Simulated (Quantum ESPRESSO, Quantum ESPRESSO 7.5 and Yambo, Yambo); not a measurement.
**Quasiparticle gap of Cu2O (Cuprite) in Yambo**

Wanted: ground state, empty states, screening and self-energy for Cu2O (Cuprite).

Calculated with Quantum ESPRESSO 7.5 and Yambo 5.3.0; LDA and many-body steps on it, plane waves.

The database entry behind the starting cell differs from later determinations by our own check (0.1 to 0.3 % short, probably kX units), so it need not match the best structure at ambient conditions.

In doubt: a PseudoDojo file used here is known to give poor structures and forces, which bears on pressures, cells, forces and phonons.

**1. Set-up**

It takes space group Pn-3m (No. 224, cubic). Conventional cell: a = 4.260 Å, b = 4.260 Å, c = 4.260 Å, α = 90.00°, β = 90.00°, γ = 90.00°. Nearest to Cu lie 2 O at 1.84 Å. O has 4 Cu at 1.84 Å nearest. Farther neighbours and most contacts between anions are not listed.

The cell and positions come from the Crystallography Open Database and are kept as given unless a step says otherwise.

**2. Ground state**

This step: Quantum ESPRESSO 7.5; DFT, LDA, plane waves, norm-conserving pseudopotentials.

The ground-state density comes first.

pw.in

```
&control
  calculation = 'scf'
  prefix = 'x'
  outdir = 'o'
  pseudo_dir = 'pseudo'
/
&system
  ibrav = 0
  nat = 6
  ntyp = 2
  ecutwfc = 76.0
  nbnd = 51
  force_symmorphic = .true.
/
&electrons
  conv_thr = 1e-10
  electron_maxstep = 80
  mixing_beta = 0.5
/
ATOMIC_SPECIES
  Cu 63.546 Cu.upf
  O 15.999 O.upf
CELL_PARAMETERS angstrom
  4.2600000000 0.0000000000 0.0000000000
  0.0000000000 4.2600000000 0.0000000000
  0.0000000000 0.0000000000 4.2600000000
ATOMIC_POSITIONS crystal
  Cu 0.2500000000 0.2500000000 0.2500000000
  Cu 0.2500000000 0.7500000000 0.7500000000
  Cu 0.7500000000 0.7500000000 0.2500000000
  Cu 0.7500000000 0.2500000000 0.7500000000
  O 0.0000000000 0.0000000000 0.0000000000
  O 0.5000000000 0.5000000000 0.5000000000
K_POINTS automatic
  6 6 6 0 0 0
```

Launch:

```bash
$ OMP_NUM_THREADS=1 mpirun -n 4 pw.x -nk 4 -in pw.in > pw.out
```

Output:

```text
Program PWSCF v.7.5 starts

     This program is part of the open-source Quantum ESPRESSO suite
     for quantum simulation of materials; please cite
         "P. Giannozzi et al., J. Phys.:Condens. Matter 21 395502 (2009);
         "P. Giannozzi et al., J. Phys.:Condens. Matter 29 465901 (2017);
         "P. Giannozzi et al., J. Chem. Phys. 152 154105 (2020);
     in publications or presentations arising from this work. More details at
     Message from routine setup:
     using ibrav=0 with symmetry is DISCOURAGED, use correct ibrav instead

     G-vector sticks info

     bravais-lattice index     =            0
     lattice parameter (alat)  =       8.0502  a.u.
     unit-cell volume          =     521.7055 (a.u.)^3
     number of atoms/cell      =            6
     number of atomic types    =            2
     number of electrons       =        88.00
     number of Kohn-Sham states=           51
     kinetic-energy cutoff     =      76.0000  Ry
     charge density cutoff     =     304.0000  Ry
     scf convergence threshold =      1.0E-10
     mixing beta               =       0.5000
     number of iterations used =            8  plain     mixing
     Exchange-correlation= SLA  PW   NOGX NOGC
                           (   1   4   0   0   0   0   0)

     celldm(1)=   8.050233  celldm(2)=   0.000000  celldm(3)=   0.000000
     celldm(4)=   0.000000  celldm(5)=   0.000000  celldm(6)=   0.000000

     crystal axes: (cart. coord. in units of alat)
               a(1) = (   1.000000   0.000000   0.000000 )
               a(2) = (   0.000000   1.000000   0.000000 )
               a(3) = (   0.000000   0.000000   1.000000 )

     reciprocal axes: (cart. coord. in units 2 pi/alat)
               b(1) = (  1.000000  0.000000  0.000000 )
               b(2) = (  0.000000  1.000000  0.000000 )
               b(3) = (  0.000000  0.000000  1.000000 )
     Pseudo is Norm-conserving + core correction, Zval = 19.0
     Generated using ONCVPSP code by D. R. Hamann
     Using radial grid of 1456 points,  6 beta functions with:
     Pseudo is Norm-conserving + core correction, Zval =  6.0
     Generated using ONCVPSP code by D. R. Hamann
     Using radial grid of  926 points,  5 beta functions with:
     Cu               19.00    63.54600     Cu( 1.00)
     O                 6.00    15.99900     O ( 1.00)

     24 Sym. Ops. (no inversion) found

   Cartesian axes

     site n.     atom                  positions (alat units)
         1        Cu     tau(   1) = (   0.2500000   0.2500000   0.2500000  )
         2        Cu     tau(   2) = (   0.2500000   0.7500000   0.7500000  )
         3        Cu     tau(   3) = (   0.7500000   0.7500000   0.2500000  )
         4        Cu     tau(   4) = (   0.7500000   0.2500000   0.7500000  )
         5        O      tau(   5) = (   0.0000000   0.0000000   0.0000000  )
         6        O      tau(   6) = (   0.5000000   0.5000000   0.5000000  )

     number of k points=    20
                       cart. coord. in units 2pi/alat
        k(    1) = (   0.0000000   0.0000000   0.0000000), wk =   0.0092593
        k(    2) = (   0.0000000   0.0000000   0.1666667), wk =   0.0555556
        k(    3) = (   0.0000000   0.0000000   0.3333333), wk =   0.0555556
        k(    4) = (   0.0000000   0.0000000  -0.5000000), wk =   0.0277778
        k(    5) = (   0.0000000   0.1666667   0.1666667), wk =   0.1111111
        k(    6) = (   0.0000000   0.1666667   0.3333333), wk =   0.2222222
        k(    7) = (   0.0000000   0.1666667  -0.5000000), wk =   0.1111111
        k(    8) = (   0.0000000   0.3333333   0.3333333), wk =   0.1111111
        k(    9) = (   0.0000000   0.3333333  -0.5000000), wk =   0.1111111
        k(   10) = (   0.0000000  -0.5000000  -0.5000000), wk =   0.0277778
     [... 8 further rows ...]
        k(   19) = (   0.3333333  -0.5000000  -0.5000000), wk =   0.0555556
        k(   20) = (  -0.5000000  -0.5000000  -0.5000000), wk =   0.0092593

     Dense  grid:    46753 G-vectors     FFT dimensions: (  45,  45,  45)

     Initial potential from superposition of free atoms

     starting charge      87.9991, renormalised to      88.0000
     Starting wfcs are   48 randomized atomic wfcs +    3 random wfcs

     per-process dynamical memory:    58.1 Mb

     Self-consistent Calculation

     iteration #  1     ecut=    76.00 Ry     beta= 0.50

     total energy              =   -1580.60212490 Ry
     estimated scf accuracy    <       1.99548913 Ry

     iteration #  2     ecut=    76.00 Ry     beta= 0.50

     total energy              =   -1581.23541311 Ry
     estimated scf accuracy    <       1.98313927 Ry

     iteration #  3     ecut=    76.00 Ry     beta= 0.50

     total energy              =   -1581.51176807 Ry
     estimated scf accuracy    <       0.03047587 Ry

     iteration #  4     ecut=    76.00 Ry     beta= 0.50

     total energy              =   -1581.52299978 Ry
     estimated scf accuracy    <       0.00612063 Ry

     iteration #  5     ecut=    76.00 Ry     beta= 0.50

     total energy              =   -1581.52228842 Ry
     estimated scf accuracy    <       0.00218502 Ry

     iteration #  6     ecut=    76.00 Ry     beta= 0.50

     total energy              =   -1581.52282532 Ry
     estimated scf accuracy    <       0.00017678 Ry

     iteration #  7     ecut=    76.00 Ry     beta= 0.50

     total energy              =   -1581.52282454 Ry
     estimated scf accuracy    <       0.00004783 Ry

     iteration #  8     ecut=    76.00 Ry     beta= 0.50

     total energy              =   -1581.52282743 Ry
     estimated scf accuracy    <       0.00000445 Ry

     iteration #  9     ecut=    76.00 Ry     beta= 0.50

     total energy              =   -1581.52282733 Ry
     estimated scf accuracy    <       0.00000123 Ry

     iteration # 10     ecut=    76.00 Ry     beta= 0.50

     total energy              =   -1581.52282742 Ry
     estimated scf accuracy    <       0.00000021 Ry

     iteration # 11     ecut=    76.00 Ry     beta= 0.50

     total energy              =   -1581.52282747 Ry
     estimated scf accuracy    <       0.00000001 Ry

     iteration # 12     ecut=    76.00 Ry     beta= 0.50

     End of self-consistent calculation

          k = 0.0000 0.0000 0.0000 (  5743 PWs)   bands (ev):

  -100.3338-100.3320-100.3320-100.3320 -58.3727 -58.3587 -58.3587 -58.3587
   -58.0867 -58.0867 -58.0781 -58.0781 -58.0781 -58.0769 -58.0769 -58.0769
    -8.9773  -8.1769   3.5452   3.5452   3.5452   6.0066   6.0220   6.0220
     6.0220   7.9400   7.9400   8.0238   8.0238   8.0238   8.9664   8.9664
     9.0709   9.0709   9.0709   9.2065   9.2065   9.2065   9.4654   9.4654
     9.4654  10.9200  10.9200  10.9200  11.4279  12.1139  12.1139  18.7375
    18.7375  18.7375  20.1468

          k = 0.0000 0.0000 0.1667 (  5823 PWs)   bands (ev):

  -100.3336-100.3322-100.3321-100.3321 -58.3735 -58.3599 -58.3598 -58.3598
   -58.0881 -58.0876 -58.0800 -58.0800 -58.0798 -58.0774 -58.0774 -58.0771
    -8.9234  -8.2299   3.6182   3.6474   3.6474   5.4389   5.7604   5.7604
     6.4489   7.9883   8.0207   8.0999   8.2299   8.2299   8.9505   8.9868
     9.0089   9.1025   9.1025   9.1074   9.2626   9.2626   9.3217   9.4333
     9.4333  10.0570  10.8472  10.8472  11.6668  12.5596  13.0294  18.3038
    18.6012  18.6013  18.8595

          k = 0.0000 0.0000 0.3333 (  5810 PWs)   bands (ev):

  -100.3333-100.3325-100.3321-100.3321 -58.3702 -58.3626 -58.3598 -58.3598
   -58.0858 -58.0851 -58.0815 -58.0800 -58.0800 -58.0791 -58.0774 -58.0774
    -8.7761  -8.3752   3.8465   3.9210   3.9210   4.7977   5.2478   5.2478
     6.9019   7.9072   8.1394   8.3841   8.5826   8.5826   8.7558   8.8333
     8.9076   9.0427   9.0544   9.0544   9.1990   9.2083   9.3550   9.3550
     9.5418   9.5418  10.6534  10.6534  12.3202  13.6294  13.6496  16.9094
    18.3265  18.3265  18.5281

          k = 0.0000 0.0000-0.5000 (  5846 PWs)   bands (ev):

     [... further k-points ...]

     highest occupied, lowest unoccupied level (ev):    10.9200   11.4279

!    total energy              =   -1581.52282747 Ry
     estimated scf accuracy    <          2.2E-11 Ry

     The total energy is the sum of the following terms:
     one-electron contribution =   -1037.38187371 Ry
     hartree contribution      =     556.76748042 Ry
     xc contribution           =    -200.53099371 Ry
     ewald contribution        =    -900.37744048 Ry

     convergence has been achieved in  12 iterations

     XML data file, charge density, pseudopotentials, collected wavefunctions

=------------------------------------------------------------------------------=
   JOB DONE.
=------------------------------------------------------------------------------=
```

The job ended after 28 s (4 MPI ranks of Arm Neoverse V1, shared host; peak memory 0.45 GiB; 1.9 min of CPU time).

This step gave:

- total energy: -21517.7143 eV
- gap: 0.5079 eV
- k of the valence top: 0, 0, 0
- k of the conduction bottom: 0, 0, 0
- least direct gap: 0.5079 eV

The gap is direct, at Γ.

**3. Bands along the symmetry lines**

Levels along a band path, at the cheap level, show where the edges lie and whether the meshes to come will hold them.

pw.in

```
&control
  calculation = 'bands'
  prefix = 'x'
  outdir = 'o'
  pseudo_dir = 'pseudo'
/
&system
  ibrav = 0
  nat = 6
  ntyp = 2
  ecutwfc = 76.0
  nbnd = 50
  force_symmorphic = .true.
/
&electrons
  conv_thr = 1e-9
  electron_maxstep = 80
  diago_full_acc = .true.
  diago_thr_init = 5e-6
/
ATOMIC_SPECIES
  Cu 63.546 Cu.upf
  O 15.999 O.upf
CELL_PARAMETERS angstrom
  4.2600000000 0.0000000000 0.0000000000
  0.0000000000 4.2600000000 0.0000000000
  0.0000000000 0.0000000000 4.2600000000
ATOMIC_POSITIONS crystal
  Cu 0.2500000000 0.2500000000 0.2500000000
  Cu 0.2500000000 0.7500000000 0.7500000000
  Cu 0.7500000000 0.7500000000 0.2500000000
  Cu 0.7500000000 0.2500000000 0.7500000000
  O 0.0000000000 0.0000000000 0.0000000000
  O 0.5000000000 0.5000000000 0.5000000000
K_POINTS crystal
  50
  0.00000000 0.00000000 0.00000000 1
  0.00000000 0.06250000 0.00000000 1
  0.00000000 0.12500000 0.00000000 1
  0.00000000 0.18750000 0.00000000 1
  0.00000000 0.25000000 0.00000000 1
  0.00000000 0.31250000 0.00000000 1
  0.00000000 0.37500000 0.00000000 1
  0.00000000 0.43750000 0.00000000 1
  0.00000000 0.50000000 0.00000000 1
  0.06250000 0.50000000 0.00000000 1
  0.12500000 0.50000000 0.00000000 1
  0.18750000 0.50000000 0.00000000 1
  0.25000000 0.50000000 0.00000000 1
  0.31250000 0.50000000 0.00000000 1
  0.37500000 0.50000000 0.00000000 1
  0.43750000 0.50000000 0.00000000 1
  0.50000000 0.50000000 0.00000000 1
  0.43750000 0.43750000 0.00000000 1
  0.37500000 0.37500000 0.00000000 1
  0.31250000 0.31250000 0.00000000 1
  0.25000000 0.25000000 0.00000000 1
  0.18750000 0.18750000 0.00000000 1
  0.12500000 0.12500000 0.00000000 1
  0.06250000 0.06250000 0.00000000 1
  0.00000000 0.00000000 0.00000000 1
  0.06250000 0.06250000 0.06250000 1
  0.12500000 0.12500000 0.12500000 1
  0.18750000 0.18750000 0.18750000 1
  0.25000000 0.25000000 0.25000000 1
  0.31250000 0.31250000 0.31250000 1
  0.37500000 0.37500000 0.37500000 1
  0.43750000 0.43750000 0.43750000 1
  0.50000000 0.50000000 0.50000000 1
  0.43750000 0.50000000 0.43750000 1
  0.37500000 0.50000000 0.37500000 1
  0.31250000 0.50000000 0.31250000 1
  0.25000000 0.50000000 0.25000000 1
  0.18750000 0.50000000 0.18750000 1
  0.12500000 0.50000000 0.12500000 1
  0.06250000 0.50000000 0.06250000 1
  0.00000000 0.50000000 0.00000000 1
  0.50000000 0.50000000 0.50000000 1
  0.50000000 0.50000000 0.43750000 1
  0.50000000 0.50000000 0.37500000 1
  0.50000000 0.50000000 0.31250000 1
  0.50000000 0.50000000 0.25000000 1
  0.50000000 0.50000000 0.18750000 1
  0.50000000 0.50000000 0.12500000 1
  0.50000000 0.50000000 0.06250000 1
  0.50000000 0.50000000 0.00000000 1
```

Output:

```text
[banner, memory and clock lines left out]
Program PWSCF v.7.5 starts

     Atomic positions and unit cell read from directory:
     o/x.save/

     Message from routine setup:
     using ibrav=0 with symmetry is DISCOURAGED, use correct ibrav instead

     G-vector sticks info

     bravais-lattice index     =            0
     lattice parameter (alat)  =       8.0502  a.u.
     unit-cell volume          =     521.7055 (a.u.)^3
     number of atoms/cell      =            6
     number of atomic types    =            2
     number of electrons       =        88.00
     number of Kohn-Sham states=           50
     kinetic-energy cutoff     =      76.0000  Ry
     charge density cutoff     =     304.0000  Ry
     Exchange-correlation= SLA  PW   NOGX NOGC
                           (   1   4   0   0   0   0   0)

     celldm(1)=   8.050233  celldm(2)=   0.000000  celldm(3)=   0.000000
     celldm(4)=   0.000000  celldm(5)=   0.000000  celldm(6)=   0.000000

     crystal axes: (cart. coord. in units of alat)
               a(1) = (   1.000000   0.000000   0.000000 )
               a(2) = (   0.000000   1.000000   0.000000 )
               a(3) = (   0.000000   0.000000   1.000000 )

     reciprocal axes: (cart. coord. in units 2 pi/alat)
               b(1) = (  1.000000  0.000000  0.000000 )
               b(2) = (  0.000000  1.000000  0.000000 )
               b(3) = (  0.000000  0.000000  1.000000 )
     Pseudo is Norm-conserving + core correction, Zval = 19.0
     Generated using ONCVPSP code by D. R. Hamann
     Using radial grid of 1456 points,  6 beta functions with:
     Pseudo is Norm-conserving + core correction, Zval =  6.0
     Generated using ONCVPSP code by D. R. Hamann
     Using radial grid of  926 points,  5 beta functions with:
     Cu               19.00    63.54600     Cu( 1.00)
     O                 6.00    15.99900     O ( 1.00)

     24 Sym. Ops. (no inversion) found

   Cartesian axes

     site n.     atom                  positions (alat units)
         1        Cu     tau(   1) = (   0.2500000   0.2500000   0.2500000  )
         2        Cu     tau(   2) = (   0.2500000   0.7500000   0.7500000  )
         3        Cu     tau(   3) = (   0.7500000   0.7500000   0.2500000  )
         4        Cu     tau(   4) = (   0.7500000   0.2500000   0.7500000  )
         5        O      tau(   5) = (   0.0000000   0.0000000   0.0000000  )
         6        O      tau(   6) = (   0.5000000   0.5000000   0.5000000  )

     number of k points=    50
                       cart. coord. in units 2pi/alat
        k(    1) = (   0.0000000   0.0000000   0.0000000), wk =   0.0400000
        k(    2) = (   0.0000000   0.0625000   0.0000000), wk =   0.0400000
        k(    3) = (   0.0000000   0.1250000   0.0000000), wk =   0.0400000
[...]
[... 38 further rows ...]
        k(   49) = (   0.5000000   0.5000000   0.0625000), wk =   0.0400000
        k(   50) = (   0.5000000   0.5000000   0.0000000), wk =   0.0400000

     Dense  grid:    46753 G-vectors     FFT dimensions: (  45,  45,  45)

     The potential is recalculated from file :
     o/x.save/charge-density

     Starting wfcs are   48 randomized atomic wfcs +    2 random wfcs

     Band Structure Calculation

     End of band structure calculation

          k = 0.0000 0.0000 0.0000 (  5743 PWs)   bands (ev):

  -100.3338-100.3320-100.3320-100.3320 -58.3727 -58.3586 -58.3586 -58.3586
   -58.0867 -58.0867 -58.0781 -58.0781 -58.0781 -58.0769 -58.0769 -58.0769
    -8.9773  -8.1769   3.5452   3.5452   3.5452   6.0066   6.0220   6.0220
     6.0220   7.9401   7.9401   8.0238   8.0238   8.0238   8.9665   8.9665
[...]
18.7375  18.7375

          k = 0.0000 0.0625 0.0000 (  5823 PWs)   bands (ev):

  -100.3338-100.3321-100.3321-100.3321 -58.3738 -58.3598 -58.3598 -58.3595
[...]
18.7163  18.7163

          k = 0.0000 0.1250 0.0000 (  5823 PWs)   bands (ev):

  -100.3337-100.3322-100.3321-100.3321 -58.3736 -58.3599 -58.3599 -58.3596
[...]
18.6575  18.6575

[...]
k = 0.5000 0.5000 0.0625 (  5860 PWs)   bands (ev):

  -100.3326-100.3326-100.3325-100.3325 -58.3692 -58.3661 -58.3598 -58.3598
[...]
17.3186  17.3186

          k = 0.5000 0.5000 0.0000 (  5856 PWs)   bands (ev):

  -100.3326-100.3326-100.3325-100.3325 -58.3677 -58.3677 -58.3597 -58.3597
[...]
8.7550   8.7550   9.0457   9.0457   9.1068   9.1068   9.4841   9.4841
     9.7343   9.7343  10.2510  10.2510  12.8115  12.8115  14.7167  14.7167
    17.6160  17.6160

     XML data file, pseudopotentials, collected wavefunctions
```

Run time: 14 s. Hardware: 4 MPI ranks; peak memory 0.31 GiB.

This step gave:

* gap: 0.5079 eV
* k of the valence top: 0, 0, 0
* k of the conduction bottom: 0, 0, 0
* least direct gap: 0.5079 eV

The gap is 0.508 eV, as in the run before at this level.

Electronic bands along the path, in eV, zero at the top of the highest filled band:

| point | band 41 | band 42 | band 43 | band 44 | band 45 | band 46 | band 47 | band 48 |
| --- | --- | --- | --- | --- | --- | --- | --- | --- |
| Γ | -1.45 | 0.00 | 0.00 | 0.00 | 0.51 | 1.19 | 1.19 | 7.82 |
| halfway | -1.50 | -1.36 | -0.16 | -0.16 | 1.03 | 2.13 | 2.56 | 6.96 |
| X | -1.17 | -1.17 | -0.42 | -0.42 | 2.23 | 2.23 | 4.21 | 4.21 |
| halfway | -1.22 | -1.22 | -0.56 | -0.56 | 2.21 | 2.21 | 3.87 | 3.87 |
| M | -1.19 | -1.19 | -0.67 | -0.67 | 1.89 | 1.89 | 3.80 | 3.80 |
| halfway | -1.46 | -1.21 | -0.57 | -0.30 | 1.44 | 2.51 | 3.13 | 5.35 |
| Γ | -1.45 | 0.00 | 0.00 | 0.00 | 0.51 | 1.19 | 1.19 | 7.82 |
| halfway | -1.47 | -0.84 | -0.84 | -0.50 | 1.83 | 3.12 | 3.12 | 4.57 |
| R | -1.05 | -0.54 | -0.54 | -0.54 | 2.40 | 2.40 | 2.40 | 4.81 |
| halfway | -1.23 | -1.07 | -0.73 | -0.57 | 2.28 | 2.86 | 3.05 | 4.44 |
| X | -1.17 | -1.17 | -0.42 | -0.42 | 2.23 | 2.23 | 4.21 | 4.21 |
| jump to R | -1.05 | -0.54 | -0.54 | -0.54 | 2.40 | 2.40 | 2.40 | 4.81 |
| halfway | -0.93 | -0.93 | -0.91 | -0.58 | 1.74 | 3.25 | 3.25 | 3.45 |
| M | -1.19 | -1.19 | -0.67 | -0.67 | 1.89 | 1.89 | 3.80 | 3.80 |

(Continued in part 2 of 3.)

[Paths, hosts, dates, memory and timing lines, banners, echoed tables and standing remarks are left out of the program output.]

[Logs are printed without paths, hosts, clocks, repeated set-up lines and the standing remarks that a program may print on its own settings, such as how far it seeks lower states.]

[Runs of the session that timed out or met a known fault of the program may be left out.]

[Hosts, paths, dates, database ids (printed as entryN), source tags and the programs' standing remarks are cut or masked in the printed files.]
